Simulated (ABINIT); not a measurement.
# Beyond one shot: GeAs (P-1), part 2 of 2

How far does self-consistency move the gap of GeAs (P-1)?

ABINIT 10.8.3; LDA and many-body steps on it, plane waves. Known limits of the many-body steps: not at the basis limit; no spin-orbit coupling; coarse k mesh.

So far. Step 4 (G0W0): The gap on the mesh goes from 1.80 eV to 2.33 eV, a correction of +0.53 eV. Step 5 (evGW0, cycle 1): Against G0W0 in ABINIT (4×1×1 mesh, 295 bands, screening to 89.8 eV, Godby-Needs plasmon pole), the gap moves by +0.126 eV. This first cycle still uses the starting levels; it takes the full correction, at all points of the mesh, and its linearised value is 2.328 eV.

## Step 6: evGW0, cycle 2

Level of this step: evGW0 on LDA, plane waves, norm-conserving pseudopotentials (ABINIT).

The corrected levels of the last cycle go back in.

Contents of run.abi:

```
acell 3*1.0 Angstrom
rprim 
  3.787645495100 0.000000000000 -0.000000000000
  1.887995809900 8.255330225300 -0.000000000000
  0.004395107100 2.585359064700 9.476720367000
ntypat 2
znucl 32 33
natom 12
typat 1 1 1 1 1 1 2 2 2 2 2 2
xred 
  0.260120580000 0.479682530000 0.209101050000
  0.739879420000 0.520317470000 0.790898950000
  0.368224670000 0.261565110000 0.080830180000
  0.631775330000 0.738434890000 0.919169820000
  0.931813580000 0.135015620000 0.409409910000
  0.068186420000 0.864984380000 0.590590090000
  0.662321930000 0.675741020000 0.177518430000
  0.337678070000 0.324258980000 0.822481570000
  0.960767890000 0.074929880000 0.174375210000
  0.039232110000 0.925070120000 0.825624790000
  0.346341840000 0.306570800000 0.453004340000
  0.653658160000 0.693429200000 0.546995660000
pp_dirpath "pseudos"
pseudos "Ge.upf, As.upf"
ecut 56
ngkpt 4 1 1
nshiftk 1
shiftk 0 0 0
kptopt 1
chksymbreak 0
istwfk *1
occopt 1
irdwfk 1
optdriver 4
nband 295
gwcalctyp 10
ecutsigx 56
symsigma 1
nkptgw 3
kptgw 
  0.0000000000 0.0000000000 0.0000000000
  0.2500000000 0.0000000000 0.0000000000
  0.5000000000 0.0000000000 0.0000000000
bdgw 
  109 148
  109 148
  109 148
ecuteps 3.3
irdscr 1
ppmodel 1
irdqps 1
indata_prefix "in"
outdata_prefix "out"
tmpdata_prefix "tmp"
```

On the command line:

```
$ OMP_NUM_THREADS=1 mpirun -n 4 abinit run.abi > log
```

Numbers of over 12 decimals in the logs are rounded to 6 here.

What it wrote:

```text
.Version 10.8.3 of ABINIT. v10.8.2 released Aug 2026.

 Symmetries : space group P-1 (#  2); Bravais aP (primitive triclinic)
[... echo of the input left out ...]
== DATASET  1 ==================================================================
-   mpi_nproc: 4, omp_nthreads: 1 (-1 if OMP is not activated)

--- !DatasetInfo
iteration_state: {dtset: 1, }
dimensions: {natom: 12, nkpt: 3, mband: 295, nsppol: 1, nspinor: 1, nspden: 1, mpw: 40054, }
cutoff_energies: {ecut:  56.0, pawecutdg:  -1.0, }
[...]
Convergence of QP corrections
 >>>>> For spin  1 <<<<<
.  kptgw no:  1; Maximum DeltaE = (   0.000   0.000) for band index:  1
.  kptgw no:  2; Maximum DeltaE = (   0.000   0.000) for band index:  1
.  kptgw no:  3; Maximum DeltaE = (   0.001   0.001) for band index: 36

== END DATASET(S) ==============================================================
================================================================================

 -outvars: echo values of variables after computation  --------
           etotal      0.0000000000E+00
            nband         295
             nkpt           3
          spgroup           2
 [... the other variables as echoed above ...]

 Calculation completed.
```

Wall time 10 min (4 MPI ranks of AMD EPYC 7R43, shared host); peak memory 12 GiB; 40 min of CPU time.

Numbers from this step:

```
quasiparticle gap on the points computed              : 2.38 eV
gap of the density functional on the mesh             : 1.795 eV
k of the valence top                                  : 0, 0, 0
k of the conduction bottom                            : 0, 0, 0
least direct quasiparticle gap on the computed points : 2.38 eV
```

Against the cycle before, the gap moves by −0.074 eV.

## Step 7: evGW0, cycle 3

run.abi is that of step 6.

What it wrote:

```text
.Version 10.8.3 of ABINIT. v10.8.2 released Aug 2026.

 Symmetries : space group P-1 (#  2); Bravais aP (primitive triclinic)
[... echo of the input left out ...]
== DATASET  1 ==================================================================
-   mpi_nproc: 4, omp_nthreads: 1 (-1 if OMP is not activated)

--- !DatasetInfo
iteration_state: {dtset: 1, }
dimensions: {natom: 12, nkpt: 3, mband: 295, nsppol: 1, nspinor: 1, nspden: 1, mpw: 40054, }
cutoff_energies: {ecut:  56.0, pawecutdg:  -1.0, }
[...]
Convergence of QP corrections
 >>>>> For spin  1 <<<<<
.  kptgw no:  1; Maximum DeltaE = (   0.000   0.000) for band index:  1
.  kptgw no:  2; Maximum DeltaE = (   0.000   0.000) for band index:  1
.  kptgw no:  3; Maximum DeltaE = (   0.000   0.000) for band index:  1

== END DATASET(S) ==============================================================
================================================================================

 -outvars: echo values of variables after computation  --------
           etotal      0.0000000000E+00
            nband         295
             nkpt           3
          spgroup           2
 [... the other variables as echoed above ...]

 Calculation completed.
```

Elapsed: 9.9 min, on 4 MPI ranks; peak memory 12 GiB; 40 min of CPU time.

Numbers from this step:

```yaml
quasiparticle_gap_on_the_points_computed: 2.388 eV
gap_of_the_density_functional_on_the_mesh: 1.795 eV
k_of_the_valence_top: 0, 0, 0
k_of_the_conduction_bottom: 0, 0, 0
least_direct_quasiparticle_gap_on_the_computed_points: 2.388 eV
```

Against the cycle before, the gap moves by +0.008 eV.

## Step 8: The runs together

Times are wall times on 4 MPI ranks of AMD EPYC 7R43, shared host, good to a factor of about two. A run's time includes the screening step that it read.

```csv
run,mesh,bands,screening cutoff (eV),DFT gap (eV),gap on the mesh (eV),direct (eV),ε∞ used,time
G0W0,4×1×1,295,89.8,1.795,2.328,2.328,10.48,18 min
"evGW0, cycle 1",4×1×1,295,89.8,1.795,2.454,2.454,10.48,27 min
"evGW0, cycle 2",4×1×1,295,89.8,1.795,2.380,2.380,10.48,27 min
"evGW0, cycle 3",4×1×1,295,89.8,1.795,2.388,2.388,10.48,26 min
```

## Step 9: Results

| Quantity | Value |
| --- | --- |
| G0W0 | 2.328 eV |
| evGW0, cycle 1 | 2.454 eV |
| evGW0, cycle 2 | 2.380 eV |
| evGW0, cycle 3 | 2.388 eV |
| known limits | not at the basis limit; no spin-orbit coupling; coarse k mesh |

**Reading.** Only the bands that the input lists are updated; the others, empty or deep, keep the functional's energies or take a rigid shift. evGW0 ends at 2.39 eV, +0.06 eV from G0W0, after 3 cycles that took 30 min beside the first screening; the last moved the gap by 0.008 eV. The first cycle of evGW0 takes the full correction, without the factor Z, so it overshoots the one-shot value. Bands and cutoff are finite, so the gap is not at the basis limit. The miss can reach some tenths of an eV and take either sign; the mesh is an error of its own. In the G0W0 runs levels were corrected at 2 k points alone, so a gap called «on the mesh» is the least over those, and an edge elsewhere would be missed. A denser mesh or path gives a starting gap of 0.45 eV: the GW mesh misses a band edge, so its gaps are not the fundamental one. The 4×1×1 mesh is coarse for this cell, which bears on the long-range parts of exchange and screening. The many-body steps are scalar-relativistic: spin-orbit coupling is not in them.

[Paths, hosts, dates, memory and timing lines, banners, echoed tables and standing remarks are left out of the program output.]

[Logs are printed without paths, hosts, clocks, repeated set-up lines and the standing remarks that a program may print on its own settings, such as how far it seeks lower states.]

[Runs of the session that timed out or met a known fault of the program may be left out.]

[Hosts, paths, dates, database ids (printed as entryN), source tags and the programs' standing remarks are cut or masked in the printed files.]

[G0W0 gaps are taken among the corrected bands and points alone; a level outside them can change the order at an edge.]

[Where the unnamed code stands beside ABINIT at settings called matched, ABINIT's density can come from a denser mesh and the files from another edition; pairs whose starting gaps differed by over 0.03 eV were left out, so agreement reads better than it is.]
